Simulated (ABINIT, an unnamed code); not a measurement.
Planning a run of ABINIT 10.8.3 on PbI2 (P-3m1). The input:

```
acell 3*1.0 Angstrom
rprim 
  4.554999999978 0.000000000005 0.000000000000
  -2.277499999993 3.944745714217 0.000000000000
  0.000000000000 0.000000000000 6.977000000000
ntypat 2
znucl 82 53
natom 3
typat 1 2 2
xred 
  0.000000000000 0.000000000000 0.000000000000
  0.333333333333 0.666666666667 0.265000000000
  0.666666666667 0.333333333333 0.735000000000
pp_dirpath "pseudos"
pseudos "Pb.upf, I.upf"
ecut 34
ngkpt 3 3 2
nshiftk 1
shiftk 0 0 0
kptopt 1
chksymbreak 0
iscf -2
irdden 1
istwfk *1
nband 229
nbdbuf 20
tolwfr 1e-09
nstep 60
prtvol 0
indata_prefix "in"
outdata_prefix "out"
tmpdata_prefix "tmp"
```

```sh
OMP_NUM_THREADS=1 mpirun -n 4 abinit run.abi > log
```

How long will it take on 4 MPI ranks of Arm Neoverse V1, shared host, and how much memory?

It took 3.2 min; on shared hardware allow 96 s to 6.4 min. Peak host memory was 0.53 GiB.

[Paths, hosts, dates, memory and timing lines, banners, echoed tables and standing remarks are left out of the program output.]

[Logs are printed without paths, hosts, clocks, repeated set-up lines and the standing remarks that a program may print on its own settings, such as how far it seeks lower states.]

[Runs of the session that timed out or met a known fault of the program may be left out.]

[Hosts, paths, dates, database ids (printed as entryN), source tags and the programs' standing remarks are cut or masked in the printed files.]

[G0W0 gaps are taken among the corrected bands and points alone; a level outside them can change the order at an edge.]

[Where the unnamed code stands beside ABINIT at settings called matched, ABINIT's density can come from a denser mesh and the files from another edition; pairs whose starting gaps differed by over 0.03 eV were left out, so agreement reads better than it is.]
